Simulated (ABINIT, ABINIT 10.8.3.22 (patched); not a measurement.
## How the form of the self-energy moves the gap of BeS (F-43m)

Wanted: the gap of BeS (F-43m) under several approximations, with cost.

Main program and level: ABINIT 10.8.3.22 (patched build); PBE and many-body steps on it, plane waves.

Report form: the programs' logs are mostly left out.

The database entry behind the starting cell differs from later determinations by our own check (0.1 to 0.3 % short, probably kX units), so it need not match the best structure at ambient conditions.

### 1. Set-up

Symmetry: F-43m, No. 216, cubic system. Conventional cell: a = 4.850 Å, b = 4.850 Å, c = 4.850 Å, α = 90.00°, β = 90.00°, γ = 90.00°. Be has 4 S at 2.10 Å nearest. S has 4 Be at 2.10 Å nearest. Farther neighbours and most contacts between anions are not listed.

Structure file:

```cif
data_structure
_symmetry_space_group_name_H-M 'P 1'
_symmetry_Int_Tables_number 1
_cell_length_a 3.4295
_cell_length_b 3.4295
_cell_length_c 3.4295
_cell_angle_alpha 60.000
_cell_angle_beta 60.000
_cell_angle_gamma 60.000
_cell_volume 28.52
loop_
_atom_site_label
_atom_site_type_symbol
_atom_site_fract_x
_atom_site_fract_y
_atom_site_fract_z
_atom_site_occupancy
Be1 Be 0.00000 0.00000 0.00000 1
S2 S 0.25000 0.25000 0.25000 1
```

The cell and positions come from the Crystallography Open Database and are kept as given unless a step says otherwise.

### 2. Empty states on the mesh, 4×4×4 mesh, 48 bands

This step: ABINIT 10.8.3.22 (patched build); DFT, PBE, plane waves, norm-conserving pseudopotentials.

The sums over transitions need many empty states on a uniform mesh; this step solves for them.

File run.abi:

```
acell 3*1.0 Angstrom
rprim 
  0.000000000000 2.425000000000 2.425000000000
  2.425000000000 -0.000000000000 2.425000000000
  2.425000000000 2.425000000000 -0.000000000000
ntypat 2
znucl 4 16
natom 2
typat 1 2
xred 
  0.000000000000 0.000000000000 0.000000000000
  0.250000000000 0.250000000000 0.250000000000
pp_dirpath "pseudos"
pseudos "Be.upf, S.upf"
ecut 38
ngkpt 4 4 4
nshiftk 1
shiftk 0 0 0
kptopt 1
chksymbreak 0
iscf -2
irdden 1
istwfk *1
nband 48
nbdbuf 4
tolwfr 1e-09
nstep 60
prtvol 0
indata_prefix "in"
outdata_prefix "out"
tmpdata_prefix "tmp"
```

Started as:

```bash
$ abinit run.abi > log
```

Elapsed: 12 s, on 1 MPI rank of Arm Neoverse V2, shared host; peak memory 0.07 GiB.

This step gave:

| Quantity | Value |
| --- | --- |
| gap | 3.114 eV |
| k of the valence top | 0, 0, 0 |
| k of the conduction bottom | 0.5, 0.5, 0 |
| least direct gap | 5.664 eV |
| k points computed | 8 |
| lowest point of the top converged band, above the valence top | 60.1100 eV |

On this mesh the gap is 3.114 eV.

The density comes from a self-consistent run that is not shown.

### 3. Screening, 4×4×4 mesh, 44 bands, screening to 152.4 eV

The RPA dielectric matrix is built and inverted for each q.

This step: RPA screening on PBE, plane waves, norm-conserving pseudopotentials.

run.abi, as its differences from that of step 2:

```diff
@@ -20,10 +20,11 @@
 chksymbreak 0
-iscf -2
-irdden 1
 istwfk *1
-nband 48
-nbdbuf 4
-tolwfr 1e-09
-nstep 60
-prtvol 0
+occopt 1
+irdwfk 1
+optdriver 3
+nband 44
+ecuteps 5.6
+inclvkb 2
+awtr 1
+symchi 1
 indata_prefix "in"
```

Started as:

```bash
$ abinit run.abi > log
```

Wall time 7.9 s (1 MPI rank); peak memory 0.16 GiB.

Numbers from this step:

* ε∞ with local fields, on this mesh, along the program's q direction: 5.733
* the same without local fields: 6.635
* plasma frequency: 21.99 eV
* plane waves in the screening matrix: 113

Local fields lower ε∞ by 14 %. On a Γ-centred mesh this coarse the value itself is usually too large, while a short band sum pulls it down.

### 4. G0W0, Godby-Needs plasmon pole

The self-energy is evaluated for the states that the input lists, and the levels follow from it, in one-shot runs by the linearised quasiparticle equation.

This step: G0W0 on PBE, plane waves, norm-conserving pseudopotentials.

run.abi, as its differences from that of step 3:

```diff
@@ -23,8 +23,17 @@
 irdwfk 1
-optdriver 3
+optdriver 4
 nband 44
+gwcalctyp 0
+ecutsigx 38
+symsigma 1
+nkptgw 2
+kptgw 
+  0.0000000000 0.0000000000 0.0000000000
+  0.5000000000 0.5000000000 0.0000000000
+bdgw 
+  3 8
+  4 7
 ecuteps 5.6
-inclvkb 2
-awtr 1
-symchi 1
+irdscr 1
+ppmodel 1
 indata_prefix "in"
```

Started as:

```bash
$ abinit run.abi > log
```

Wall time 4.3 s (1 MPI rank); peak memory 0.16 GiB.

This step gave:

```
G0W0 gap on the points computed              : 4.427 eV
starting gap on the mesh                     : 3.114 eV
k of the valence top                         : 0, 0, 0
k of the conduction bottom                   : 0.5, 0.5, 0
Z at the valence top                         : 0.795
Z at the conduction bottom                   : 0.825
least direct G0W0 gap on the computed points : 7.241 eV
```

The gap on the mesh goes from 3.11 eV to 4.43 eV, a correction of +1.31 eV.

### 5. G0W0, Hybertsen-Louie plasmon pole

run.abi, as its differences from that of step 4:

```diff
@@ -37,3 +37,3 @@
 irdscr 1
-ppmodel 1
+ppmodel 2
 indata_prefix "in"
```

Started as:

```bash
$ abinit run.abi > log
```

Run time: 4.7 s. Hardware: 1 MPI rank; peak memory 0.16 GiB.

Numbers from this step:

```
G0W0 gap on the points computed              : 4.502 eV
starting gap on the mesh                     : 3.114 eV
k of the valence top                         : 0, 0, 0
k of the conduction bottom                   : 0.5, 0.5, 0
Z at the valence top                         : 0.83
Z at the conduction bottom                   : 0.852
least direct G0W0 gap on the computed points : 7.396 eV
```

Against G0W0 in ABINIT (4×4×4 mesh, 44 bands, screening to 152.4 eV, Godby-Needs plasmon pole), the gap moves by +0.075 eV.

### 6. G0W0, von der Linden-Horsch plasmon pole

run.abi, as its differences from that of step 5:

```diff
@@ -37,3 +37,3 @@
 irdscr 1
-ppmodel 2
+ppmodel 3
 indata_prefix "in"
```

Started as:

```bash
$ abinit run.abi > log
```

It took 2.8 s on 1 MPI rank; peak memory 0.16 GiB.

This step gave:

- G0W0 gap on the points computed: 4.429 eV
- starting gap on the mesh: 3.114 eV
- k of the valence top: 0, 0, 0
- k of the conduction bottom: 0.5, 0.5, 0
- least direct G0W0 gap on the computed points: 7.335 eV

Against G0W0 in ABINIT (4×4×4 mesh, 44 bands, screening to 152.4 eV, Godby-Needs plasmon pole), the gap moves by +0.002 eV.

### 7. G0W0, Engel-Farid plasmon pole

run.abi, as its differences from that of step 6:

```diff
@@ -37,3 +37,3 @@
 irdscr 1
-ppmodel 3
+ppmodel 4
 indata_prefix "in"
```

Started as:

```bash
$ abinit run.abi > log
```

Elapsed: 2.7 s, on 1 MPI rank; peak memory 0.16 GiB.

This step gave:

```
G0W0 gap on the points computed              : 4.502 eV
starting gap on the mesh                     : 3.114 eV
k of the valence top                         : 0, 0, 0
k of the conduction bottom                   : 0.5, 0.5, 0
least direct G0W0 gap on the computed points : 7.342 eV
```

Against G0W0 in ABINIT (4×4×4 mesh, 44 bands, screening to 152.4 eV, Godby-Needs plasmon pole), the gap moves by +0.075 eV.

### 8. One-shot SEX

This step: one-shot SEX on PBE, plane waves, norm-conserving pseudopotentials.

run.abi, as its differences from that of step 7:

```diff
@@ -25,3 +25,3 @@
 nband 44
-gwcalctyp 0
+gwcalctyp 6
 ecutsigx 38
@@ -37,3 +37,2 @@
 irdscr 1
-ppmodel 4
 indata_prefix "in"
```

Started as:

```bash
$ abinit run.abi > log
```

The job ended after 1.7 s (1 MPI rank; peak memory 0.12 GiB).

Numbers from this step:

```
quasiparticle gap on the points computed              : 2.774 eV
starting gap on the mesh                              : 3.114 eV
k of the valence top                                  : 0, 0, 0
k of the conduction bottom                            : 0.5, 0.5, 0
least direct quasiparticle gap on the computed points : 6.309 eV
```

Against G0W0 in ABINIT (4×4×4 mesh, 44 bands, screening to 152.4 eV, Godby-Needs plasmon pole), the gap moves by −1.653 eV.

### 9. One-shot COHSEX

This step: one-shot COHSEX on PBE, plane waves, norm-conserving pseudopotentials.

run.abi, as its differences from that of step 8:

```diff
@@ -25,3 +25,3 @@
 nband 44
-gwcalctyp 6
+gwcalctyp 7
 ecutsigx 38
```

Started as:

```bash
$ abinit run.abi > log
```

It took 1.7 s on 1 MPI rank; peak memory 0.12 GiB.

Numbers from this step:

```yaml
quasiparticle_gap_on_the_points_computed: 5.366 eV
starting_gap_on_the_mesh: 3.114 eV
k_of_the_valence_top: 0, 0, 0
k_of_the_conduction_bottom: 0.5, 0.5, 0
least_direct_quasiparticle_gap_on_the_computed_points: 8.197 eV
```

Against G0W0 in ABINIT (4×4×4 mesh, 44 bands, screening to 152.4 eV, Godby-Needs plasmon pole), the gap moves by +0.939 eV.

### 10. One-shot Hartree-Fock

This step: one-shot Hartree-Fock on PBE, plane waves, norm-conserving pseudopotentials.

run.abi, as its differences from that of step 9:

```diff
@@ -24,4 +24,4 @@
 optdriver 4
-nband 44
-gwcalctyp 7
+nband 9
+gwcalctyp 5
 ecutsigx 38
@@ -35,4 +35,4 @@
   4 7
-ecuteps 5.6
-irdscr 1
+ixc_sigma 40
+fftgw 31
 indata_prefix "in"
```

Started as:

```bash
$ abinit run.abi > log
```

It took 1.6 s on 1 MPI rank; peak memory 0.11 GiB.

Numbers from this step:

| Property | Result |
| --- | --- |
| quasiparticle gap on the points computed | 10.39 eV |
| starting gap on the mesh | 3.114 eV |
| k of the valence top | 0, 0, 0 |
| k of the conduction bottom | 0.5, 0.5, 0 |
| least direct quasiparticle gap on the computed points | 13.90 eV |

Against G0W0 in ABINIT (4×4×4 mesh, 44 bands, screening to 152.4 eV, Godby-Needs plasmon pole), the gap moves by +5.963 eV.

### 11. Screening, 4×4×4 mesh, 44 bands, screening to 152.4 eV

This step: RPA screening on PBE, plane waves, norm-conserving pseudopotentials.

run.abi, as its differences from that of step 10:

```diff
@@ -23,16 +23,14 @@
 irdwfk 1
-optdriver 4
-nband 9
-gwcalctyp 5
-ecutsigx 38
-symsigma 1
-nkptgw 2
-kptgw 
-  0.0000000000 0.0000000000 0.0000000000
-  0.5000000000 0.5000000000 0.0000000000
-bdgw 
-  3 8
-  4 7
-ixc_sigma 40
-fftgw 31
+optdriver 3
+nband 44
+ecuteps 5.6
+inclvkb 2
+awtr 1
+symchi 1
+gwcalctyp 2
+nfreqre 16
+freqremax 40 eV
+nfreqim 8
+spmeth 1
+nomegasf 120
 indata_prefix "in"
```

Started as:

```bash
$ abinit run.abi > log
```

The job ended after 11 s (1 MPI rank; peak memory 0.19 GiB).

Numbers from this step:

```yaml
eps_infinity_with_local_fields_on_this_mesh_along_the_program_s_q_direction: 5.787
the_same_without_local_fields: 6.703
plasma_frequency: 21.99 eV
plane_waves_in_the_screening_matrix: 113
```

### 12. G0W0, contour deformation

This step: G0W0 on PBE, plane waves, norm-conserving pseudopotentials.

run.abi, as its differences from that of step 11:

```diff
@@ -23,14 +23,16 @@
 irdwfk 1
-optdriver 3
+optdriver 4
 nband 44
+gwcalctyp 2
+ecutsigx 38
+symsigma 1
+nkptgw 2
+kptgw 
+  0.0000000000 0.0000000000 0.0000000000
+  0.5000000000 0.5000000000 0.0000000000
+bdgw 
+  3 8
+  4 7
 ecuteps 5.6
-inclvkb 2
-awtr 1
-symchi 1
-gwcalctyp 2
-nfreqre 16
-freqremax 40 eV
-nfreqim 8
-spmeth 1
-nomegasf 120
+irdscr 1
 indata_prefix "in"
```

Started as:

```bash
$ abinit run.abi > log
```

Elapsed: 3.4 s, on 1 MPI rank; peak memory 0.2 GiB.

Numbers from this step:

| Quantity | Value |
| --- | --- |
| G0W0 gap on the points computed | 4.447 eV |
| starting gap on the mesh | 3.114 eV |
| k of the valence top | 0, 0, 0 |
| k of the conduction bottom | 0.5, 0.5, 0 |
| least direct G0W0 gap on the computed points | 7.23 eV |

Against G0W0 in ABINIT (4×4×4 mesh, 44 bands, screening to 152.4 eV, Godby-Needs plasmon pole), the gap moves by +0.020 eV.

### 13. Screening, 4×4×4 mesh, 44 bands, screening to 152.4 eV

This step: RPA screening on PBE, plane waves, norm-conserving pseudopotentials.

run.abi, as its differences from that of step 12:

```diff
@@ -23,16 +23,11 @@
 irdwfk 1
-optdriver 4
+optdriver 3
 nband 44
-gwcalctyp 2
-ecutsigx 38
-symsigma 1
-nkptgw 2
-kptgw 
-  0.0000000000 0.0000000000 0.0000000000
-  0.5000000000 0.5000000000 0.0000000000
-bdgw 
-  3 8
-  4 7
 ecuteps 5.6
-irdscr 1
+inclvkb 2
+awtr 1
+symchi 1
+gwcalctyp 1
+nfreqre 0
+nfreqim 16
 indata_prefix "in"
```

Started as:

```bash
$ abinit run.abi > log
```

It took 15 s on 1 MPI rank; peak memory 0.16 GiB.

This step gave:

```yaml
eps_infinity_with_local_fields_on_this_mesh_along_the_program_s_q_direction: 5.733
the_same_without_local_fields: 6.635
plasma_frequency: 21.99 eV
plane_waves_in_the_screening_matrix: 113
```

### 14. G0W0, analytic continuation

This step: G0W0 on PBE, plane waves, norm-conserving pseudopotentials.

run.abi, as its differences from that of step 13:

```diff
@@ -23,11 +23,18 @@
 irdwfk 1
-optdriver 3
+optdriver 4
 nband 44
+gwcalctyp 1
+ecutsigx 38
+symsigma 1
+nkptgw 2
+kptgw 
+  0.0000000000 0.0000000000 0.0000000000
+  0.5000000000 0.5000000000 0.0000000000
+bdgw 
+  3 8
+  4 7
 ecuteps 5.6
-inclvkb 2
-awtr 1
-symchi 1
-gwcalctyp 1
-nfreqre 0
-nfreqim 16
+irdscr 1
+nomegasi 12
+omegasimax 25 eV
 indata_prefix "in"
```

Started as:

```bash
$ abinit run.abi > log
```

Run time: 4.4 s. Hardware: 1 MPI rank; peak memory 0.19 GiB.

Numbers from this step:

| Item | Value |
| --- | --- |
| G0W0 gap on the points computed | 4.449 eV |
| starting gap on the mesh | 3.114 eV |
| k of the valence top | 0, 0, 0 |
| k of the conduction bottom | 0.5, 0.5, 0 |
| least direct G0W0 gap on the computed points | 7.225 eV |

Against G0W0 in ABINIT (4×4×4 mesh, 44 bands, screening to 152.4 eV, Godby-Needs plasmon pole), the gap moves by +0.022 eV.

### 15. The runs together

Times are wall times on 1 MPI rank of Arm Neoverse V2, shared host, good to a factor of about two. A run's time includes the screening step that it read.

| run | mesh | bands | screening cutoff (eV) | DFT gap (eV) | gap on the mesh (eV) | direct (eV) | ε∞ used | time |
| --- | --- | --- | --- | --- | --- | --- | --- | --- |
| G0W0, Godby-Needs plasmon pole | 4×4×4 | 44 | 152.4 | 3.114 | 4.427 | 7.241 | 5.73 | 12 s |
| G0W0, Hybertsen-Louie plasmon pole | 4×4×4 | 44 | 152.4 | 3.114 | 4.502 | 7.396 | 5.73 | 13 s |
| G0W0, von der Linden-Horsch plasmon pole | 4×4×4 | 44 | 152.4 | 3.114 | 4.429 | 7.335 | 5.73 | 11 s |
| G0W0, Engel-Farid plasmon pole | 4×4×4 | 44 | 152.4 | 3.114 | 4.502 | 7.342 | 5.73 | 11 s |
| one-shot SEX | 4×4×4 | 44 | 152.4 | 3.114 | 2.774 | 6.309 | 5.73 | 9.6 s |
| one-shot COHSEX | 4×4×4 | 44 | 152.4 | 3.114 | 5.366 | 8.197 | 5.73 | 9.7 s |
| one-shot Hartree-Fock | 4×4×4 | - | - | 3.114 | 10.390 | 13.896 | - | 1.6 s |
| G0W0, contour deformation | 4×4×4 | 44 | 152.4 | 3.114 | 4.447 | 7.230 | 5.79 | 15 s |
| G0W0, analytic continuation | 4×4×4 | 44 | 152.4 | 3.114 | 4.449 | 7.225 | 5.73 | 19 s |

### 16. What came out

* G0W0, Godby-Needs plasmon pole: 4.427 eV
* G0W0, Hybertsen-Louie plasmon pole: 4.502 eV
* G0W0, von der Linden-Horsch plasmon pole: 4.429 eV
* G0W0, Engel-Farid plasmon pole: 4.502 eV
* one-shot SEX: 2.774 eV
* one-shot COHSEX: 5.366 eV
* one-shot Hartree-Fock: 10.390 eV
* G0W0, contour deformation: 4.447 eV
* G0W0, analytic continuation: 4.449 eV
* known limits: not at the basis limit; coarse k mesh

What this shows: G0W0, Hybertsen-Louie plasmon pole: +0.075 eV against G0W0, Godby-Needs plasmon pole. G0W0, von der Linden-Horsch plasmon pole: +0.002 eV against G0W0, Godby-Needs plasmon pole. G0W0, Engel-Farid plasmon pole: +0.075 eV against G0W0, Godby-Needs plasmon pole. One-shot SEX: −1.653 eV against G0W0, Godby-Needs plasmon pole. One-shot COHSEX: +0.939 eV against G0W0, Godby-Needs plasmon pole. One-shot Hartree-Fock: +5.963 eV against G0W0, Godby-Needs plasmon pole. G0W0, contour deformation: +0.020 eV against G0W0, Godby-Needs plasmon pole. G0W0, analytic continuation: +0.022 eV against G0W0, Godby-Needs plasmon pole. Bare exchange alone opens the gap to 10.39 eV; against G0W0, correlation takes back 5.96 eV. Static COHSEX lies above G0W0: it lacks the factor Z and overstates the Coulomb hole of the filled states. Bands and cutoff are finite, so the gap is not at the basis limit. The miss can reach some tenths of an eV and take either sign; the mesh is an error of its own. In the G0W0 runs levels were corrected at 2 k points alone, so a gap called «on the mesh» is the least over those, and an edge elsewhere would be missed. The 4×4×4 mesh is coarse for this cell, which bears on the long-range parts of exchange and screening.

[Paths, hosts, dates, memory and timing lines, banners, echoed tables and standing remarks are left out of the program output.]

[Logs are printed without paths, hosts, clocks, repeated set-up lines and the standing remarks that a program may print on its own settings, such as how far it seeks lower states.]

[Runs of the session that timed out or met a known fault of the program may be left out.]

[Hosts, paths, dates, database ids (printed as entryN), source tags and the programs' standing remarks are cut or masked in the printed files.]

[G0W0 gaps are taken among the corrected bands and points alone; a level outside them can change the order at an edge.]

[Where the unnamed code stands beside ABINIT at settings called matched, ABINIT's density can come from a denser mesh and the files from another edition; pairs whose starting gaps differed by over 0.03 eV were left out, so agreement reads better than it is.]
